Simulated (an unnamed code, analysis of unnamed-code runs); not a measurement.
# How often does O try the jump in RbIO3 (R3m)?

Aim: the prefactor of a hop in RbIO3 (R3m) (V_O hop (2.8 Å), charge 0) from the modes of the moving atom at the start and at the top of a path found beforehand. Model: a cell of 60 host atoms with 1 O taken out.

Calculated with the unnamed code; plane-wave PAW DFT, PBEsol; finite-difference force constants of the moving atom alone.

### 1. Starting point

The cell holds 59 atoms: 12 Rb, 12 I and 35 O. Its edges and angles: a = 10.058 Å, b = 10.058 Å, c = 12.619 Å, α = 71.7°, β = 71.7°, γ = 65.8°. It derives from RbIO3 (space group R3m). Nearest the centre at fractional (0.408, 0.483, 0.331): I11 at 1.03 Å, O14 at 1.33 Å, O28 at 2.42 Å, O29 at 2.83 Å, Rb31 at 2.97 Å, Rb1 at 3.09 Å, O42 at 3.44 Å, O17 at 3.61 Å.

The cell's shortest repeat is 10.1 Å.

### 2. Vibrations of the moving atom at the start point

Harmonic transition-state theory takes the prefactor from the modes at the minimum and at the top. Only the moving atom is displaced, by 0.02 Å, which takes six displaced runs and a reference; the host's atoms are held.

q0.start.modes/input.yaml

```yaml
crystal:
  lattice:
    - [-3.15487098, 5.46439688, 7.83266062]
    - [6.30974197, 5.0e-08, 7.83266065]
    - [6.30974197, 10.92879367, -7.0e-08]
  atoms:
    - { symbol: Rb, position: [0.25653257, 0.25500872, 0.36844569] }
    - { symbol: Rb, position: [0.26223768, 0.58742353, 0.04223579] }
    - { symbol: Rb, position: [0.26523562, 0.90972693, 0.20472339] }
    - { symbol: Rb, position: [0.76688197, 0.0793852, 0.27916583] }
    - { symbol: Rb, position: [0.76925443, 0.42975266, 0.45661137] }
    - { symbol: Rb, position: [0.74788307, 0.74834625, 0.12434336] }
    - { symbol: I, position: [-0.00071166, 0.00567647, 0.49782601] }
    - { symbol: I, position: [0.00265059, 0.32901474, 0.16887492] }
    - { symbol: I, position: [0.00490528, 0.66403275, 0.33321038] }
    - { symbol: I, position: [0.50035735, 0.16512459, 0.08411141] }
    - { symbol: I, position: [0.4990706, 0.48333707, 0.26461903] }
    - { symbol: I, position: [0.50324906, 0.83206247, 0.41806945] }
    - { symbol: O, position: [0.29714761, 0.25820428, 0.11166913] }
    - { symbol: O, position: [0.28966823, 0.58408256, 0.29117736] }
    - { symbol: O, position: [0.29962323, 0.92100678, 0.44811286] }
    - { symbol: O, position: [0.79957374, 0.08804338, 0.0286586] }
    - { symbol: O, position: [0.79881993, 0.41542814, 0.20446179] }
    - { symbol: O, position: [0.80131731, 0.75804149, 0.35616766] }
    - { symbol: O, position: [0.03015544, 0.19747347, 0.30588777] }
    - { symbol: O, position: [0.01310453, 0.5417525, 0.47596391] }
    - { symbol: O, position: [0.02741322, 0.86721356, 0.1351297] }
    - { symbol: O, position: [0.51905813, 0.02717758, 0.21959933] }
    - { symbol: O, position: [0.51010336, 0.71329572, 0.04593638] }
    - { symbol: O, position: [0.01811213, 0.20113852, 0.08587014] }
    - { symbol: O, position: [0.02327494, 0.53011959, 0.25434054] }
    - { symbol: O, position: [0.01538794, 0.87472621, 0.41713821] }
    - { symbol: O, position: [0.51763216, 0.04207282, -0.00411503] }
    - { symbol: O, position: [0.51833962, 0.35237323, 0.17644564] }
    - { symbol: O, position: [0.52136191, 0.69183611, 0.34548704] }
    - { symbol: Rb, position: [0.25658296, 0.26110875, 0.87181489] }
    - { symbol: Rb, position: [0.24443795, 0.60320666, 0.54175941] }
    - { symbol: Rb, position: [0.25495347, 0.92577543, 0.70400414] }
    - { symbol: Rb, position: [0.75609082, 0.09303331, 0.7887076] }
    - { symbol: Rb, position: [0.74695886, 0.42619673, 0.96309946] }
    - { symbol: Rb, position: [0.76001602, 0.75990323, 0.62118152] }
    - { symbol: I, position: [0.00346946, -0.00078332, 0.99760005] }
    - { symbol: I, position: [0.00183356, 0.33667408, 0.66692418] }
    - { symbol: I, position: [-0.00108768, 0.66883008, 0.83555224] }
    - { symbol: I, position: [0.50501509, 0.17986642, 0.57299114] }
    - { symbol: I, position: [0.50102483, 0.50437682, 0.7479277] }
    - { symbol: I, position: [0.49826729, 0.84206689, 0.90845919] }
    - { symbol: O, position: [0.3026279, 0.27666699, 0.59603416] }
    - { symbol: O, position: [0.29749207, 0.59418244, 0.77467905] }
    - { symbol: O, position: [0.29518292, 0.93834397, 0.93217725] }
    - { symbol: O, position: [0.79663785, 0.10480427, 0.52120211] }
    - { symbol: O, position: [0.79834474, 0.42532256, 0.69662488] }
    - { symbol: O, position: [0.79566342, 0.76006832, 0.86417478] }
    - { symbol: O, position: [0.02461283, 0.20533244, 0.8045009] }
    - { symbol: O, position: [0.01859289, 0.5392249, 0.9742898] }
    - { symbol: O, position: [0.01082793, 0.87798293, 0.63835663] }
    - { symbol: O, position: [0.51961227, 0.04775092, 0.70942856] }
    - { symbol: O, position: [0.51835339, 0.37377767, 0.88667787] }
    - { symbol: O, position: [0.52581539, 0.71249708, 0.5597316] }
    - { symbol: O, position: [0.02074054, 0.20736693, 0.58338049] }
    - { symbol: O, position: [0.01663759, 0.53932392, 0.75265304] }
    - { symbol: O, position: [0.02104427, 0.87113349, 0.91372651] }
    - { symbol: O, position: [0.5238543, 0.05790334, 0.48346813] }
    - { symbol: O, position: [0.5216135, 0.3766011, 0.66186472] }
    - { symbol: O, position: [0.51750133, 0.71381304, 0.82368727] }
  symmetry: { detect: false }
basis:
  ecutwfc: 420
  xc_grid: 2
hamiltonian:
  xc: pbesol
kpoints:
  mp_grid: { grid: [1, 1, 1], shift: [0.25, 0.25, 0.25] }
scf:
  occupations: { method: fixed }
  max_iter: 120
phonons:
  supercell: [1, 1, 1]
  displaced_sites: [13]
  amplitude: 0.02
```

Command:

```
> dft run input.yaml --threads 32 --pin off --max-ram 84787MiB --backend cuda --events-out ev --progress --plain --runs-dir out --max-vram 78GiB
```

Numbers of over 12 decimals in the logs are rounded to 6 here.

What it wrote:

```text
Engine: dft, aarch64-unknown-linux-gnu
[...]
Pseudopotential: Rb, paw, valence charge 9, recommended cutoff 420 eV (normal), Rb.paw
Pseudopotential: I, paw, valence charge 17, recommended cutoff 420 eV (normal), I.paw
Pseudopotential: O, paw, valence charge 6, recommended cutoff 420 eV (normal), O.paw
Functional definition: PBEsol
[...]
Crystal: 59 atoms, lattice volume = 1080.247 Å³
Basis set: ecut = 420 eV, 21113 PW (Γ), exchange–correlation on 144×144×180 points (8 copies of the dense FFT grid, shifted against one another)
Bands: 320, of which v1, the nominal top of the filled ones, is band 261 counted from 1 (260 counted from 0)
[...]
k-points: 1
[...]
Functional: x = pbesol(κ = 0.804, μ = 0.123457), c = pbesol(β = 0.046)
[...]
SCF iter   2: F=—  HF=-147389.622590 eV  |F-HF|=—  |Δ(HF+E_count)|=   3.59e-1  Δρ=3.39e-3  dr2=7.43e-2  ethr=2.85e-4  ⟨swp⟩=3.0  Hψ=719  notcnv=0  defer=57
[...]
SCF 1 converged in 13 iterations: F = -147389.613282 eV  dr2 = 3.94e-10
[...]
SCF iter  12: F=-147389.610696 eV  HF=-147389.610696 eV  |F-HF|=0.00e0  |Δ(HF+E_count)|=  2.91e-11  Δρ=3.72e-8  dr2=1.63e-11  ethr=1.00e-12  ⟨swp⟩=4.0  Hψ=969  notcnv=0
[...]
SCF iter   7: F=-147389.610551 eV  HF=-147389.610551 eV  |F-HF|=8.73e-11  |Δ(HF+E_count)|=  1.16e-10  Δρ=8.00e-8  dr2=8.33e-11  ethr=1.00e-12  ⟨swp⟩=5.0  Hψ=1048  notcnv=0
SCF 3 converged in 7 iterations: F = -147389.610551 eV  dr2 = 8.33e-11
[...]
SCF 6 converged in 11 iterations: F = -147389.612033 eV  dr2 = 5.32e-11
[...]
SCF 7 converged in 8 iterations: F = -147389.612188 eV  dr2 = 2.45e-11
SCF converged after 13 iterations
[...]
--- Band table (eV) ---
[...]
--- Phonons: 6 displaced members + reference (amplitude 0.02 Å, Σ member SCF iterations 57) ---
  symmetry images taken by strict's conditions (phonons.symmetry_images: auto; settled by no image being taken that strict refuses)
  force constants formed among 1 of 59 sites (O 13); the other 58 at rest. The modes move the named sites alone.
  the frequencies, the zero-point energy and the sums are of the block with the acoustic sum rule laid on its rows. Row sums over every site: 6.1e-5 eV/Å² at the most
  transpose residual: 4.5e-3 eV/Å²
  largest component of a force at the reference: 3.8e-3 eV/Å on a named site, 1.2e-2 eV/Å on a site at rest
  frequencies among the named sites at Γ of the cell (cm⁻¹): 137.64 208.72 596.64
  unstable modes among the named sites: 0
  frequencies as built, with no sum rule (cm⁻¹): 137.64 208.73 596.64
  zero-point energy: 0.058459 eV/cell   skipped modes (ω ≤ 0): 0
  not written: the harmonic force-constant file, the file of eigenvectors (these modes' are written with the force constants), the density of states and the dispersion, which are of every site
[...]
```

Run time: 6.1 s. Hardware: 1 × NVIDIA GB200 with 32 threads of Arm Neoverse V2, shared host; peak memory 1.9 GiB.

Reading the cycles: dr2 is the Hartree energy of the density residual (eV), the measure of convergence; HF is the Harris–Foulkes estimate of the energy, which meets the free energy F at convergence.

This step gave:

| Property | Result |
| --- | --- |
| free energy | -147389.6133 eV |
| frequencies of moving atom | 137.6, 208.7, 596.6 cm⁻¹ (negative: imaginary) |

The three modes are 138, 209 and 597 cm⁻¹: all real, a minimum for this atom with the others held.

### 3. Vibrations of the moving atom at the top of the path

The same at the top, where the mode along the path should be imaginary.

q0.top.modes/input.yaml

```yaml
crystal:
  lattice:
    - [-3.15487098, 5.46439688, 7.83266062]
    - [6.30974197, 5.0e-08, 7.83266065]
    - [6.30974197, 10.92879367, -7.0e-08]
  atoms:
    - { symbol: Rb, position: [0.24846518, 0.2408167, 0.36962271] }
    - { symbol: Rb, position: [0.27224519, 0.58592687, 0.03477451] }
[... 6 atom lines left out ...]
    - { symbol: I, position: [0.00642339, 0.6662146, 0.3348818] }
[... 1 atom line left out ...]
    - { symbol: I, position: [0.51346837, 0.4661212, 0.27129969] }
[... 2 atom lines left out ...]
    - { symbol: O, position: [0.35039615, 0.443156, 0.39008723] }
[... 2 atom lines left out ...]
    - { symbol: O, position: [0.80570881, 0.43870418, 0.1804634] }
[... 2 atom lines left out ...]
    - { symbol: O, position: [-0.00011715, 0.55088161, 0.47991753] }
[... 2 atom lines left out ...]
    - { symbol: O, position: [0.50838019, 0.71831306, 0.04827105] }
[... 4 atom lines left out ...]
    - { symbol: O, position: [0.52576239, 0.34807744, 0.17408137] }
    - { symbol: O, position: [0.52556166, 0.69309112, 0.34044159] }
[... 1 atom line left out ...]
    - { symbol: Rb, position: [0.23911161, 0.60643339, 0.55320562] }
[... 7 atom lines left out ...]
    - { symbol: I, position: [0.48772035, 0.18259024, 0.57506618] }
[... 2 atom lines left out ...]
    - { symbol: O, position: [0.28599528, 0.24732826, 0.63060234] }
[... 16 atom lines left out ...]
    - { symbol: O, position: [0.51919192, 0.71244685, 0.82658265] }
  symmetry: { detect: false }
basis:
  ecutwfc: 420
  xc_grid: 2
hamiltonian:
  xc: pbesol
kpoints:
  mp_grid: { grid: [1, 1, 1], shift: [0.25, 0.25, 0.25] }
scf:
  occupations: { method: fixed }
  max_iter: 120
phonons:
  supercell: [1, 1, 1]
  displaced_sites: [13]
  amplitude: 0.02
```

What it wrote:

```text
[...]
Crystal: 59 atoms, lattice volume = 1080.247 Å³
Basis set: ecut = 420 eV, 21113 PW (Γ), exchange–correlation on 144×144×180 points (8 copies of the dense FFT grid, shifted against one another)
Bands: 320, of which v1, the nominal top of the filled ones, is band 261 counted from 1 (260 counted from 0)
[...]
k-points: 1
[...]
SCF iter   2: F=—  HF=-147389.346405 eV  |F-HF|=—  |Δ(HF+E_count)|=   3.62e-1  Δρ=3.43e-3  dr2=8.43e-2  ethr=2.87e-4  ⟨swp⟩=3.0  Hψ=721  notcnv=0  defer=57
[...]
SCF 1 converged in 14 iterations: F = -147389.332810 eV  dr2 = 5.26e-10
[...]
SCF iter   2: F=—  HF=-147389.328597 eV  |F-HF|=—  |Δ(HF+E_count)|=   4.60e-4  Δρ=3.34e-4  dr2=5.61e-4  ethr=3.24e-7  ⟨swp⟩=2.0  Hψ=445  notcnv=0  defer=57
[...]
SCF iter  12: F=-147389.330470 eV  HF=-147389.330470 eV  |F-HF|=5.82e-11  |Δ(HF+E_count)|=  2.91e-11  Δρ=3.55e-8  dr2=1.54e-11  ethr=1.00e-12  ⟨swp⟩=3.0  Hψ=984  notcnv=0
[...]
SCF 3 converged in 8 iterations: F = -147389.330816 eV  dr2 = 6.08e-11
[...]
SCF 6 converged in 12 iterations: F = -147389.329609 eV  dr2 = 2.50e-11
[...]
SCF 7 converged in 7 iterations: F = -147389.329301 eV  dr2 = 9.19e-11
SCF converged after 14 iterations
[...]
--- Band table (eV) ---
[...]
transpose residual: 4.2e-3 eV/Å²
[...]
frequencies among the named sites at Γ of the cell (cm⁻¹): -83.93 270.85 654.62
  unstable modes among the named sites: 1
  frequencies as built, with no sum rule (cm⁻¹): -83.94 270.85 654.62
  zero-point energy: 0.057372 eV/cell   skipped modes (ω ≤ 0): 1, of them read as no rigid motion or as one in doubt: 1 (1.000e0 modes/cell left out, lowest -83.93 cm⁻¹)
[...]
```

Wall time 6.6 s (1 × NVIDIA GB200 with 32 threads); peak memory 1.8 GiB.

Read from the output:

| Item | Value |
| --- | --- |
| free energy | -147389.3328 eV |
| frequencies of moving atom | -83.93, 270.9, 654.6 cm⁻¹ (negative: imaginary) |

The three modes are 84i, 271 and 655 cm⁻¹: one imaginary, a saddle of first order for this atom with the others held.

### 4. Attempt frequency and hop rate

Analysis of the runs above: harmonic transition-state theory from the moving atom's modes alone (Vineyard), PBEsol.

It gives:

- attempt frequency: 2.898 THz

Hop rate against temperature:

```csv
temperature (K),hop rate (1/s)
200,2.5e5
300,5.6e7
400,8.5e8
600,1.3e10
800,5.0e10
1000,1.1e11
```

### 5. Results

```yaml
attempt_frequency_attempt_frequency_and_hop_rate: 2.90 THz
```

What this shows: The attempt frequency, the product of the three frequencies at the start over that of the two real ones at the top (Vineyard), is 2.9 THz. With the barrier of 0.28 eV it gives 1.3e+10 hops a second at 600 K along this one path; equivalent neighbouring sites multiply that. The host's atoms were held, though they move along the path too, so the prefactor is rough. What this leaves open: one k-point off the zone centre stands for the whole zone; spin–orbit coupling, which can matter with heavy atoms, is left out.

[Logs are printed without paths, hosts, clocks, repeated set-up lines and the standing remarks that a program may print on its own settings, such as how far it seeks lower states.]

[Hosts, paths, dates, database ids (printed as entryN), source tags and the programs' standing remarks are cut or masked in the printed files.]
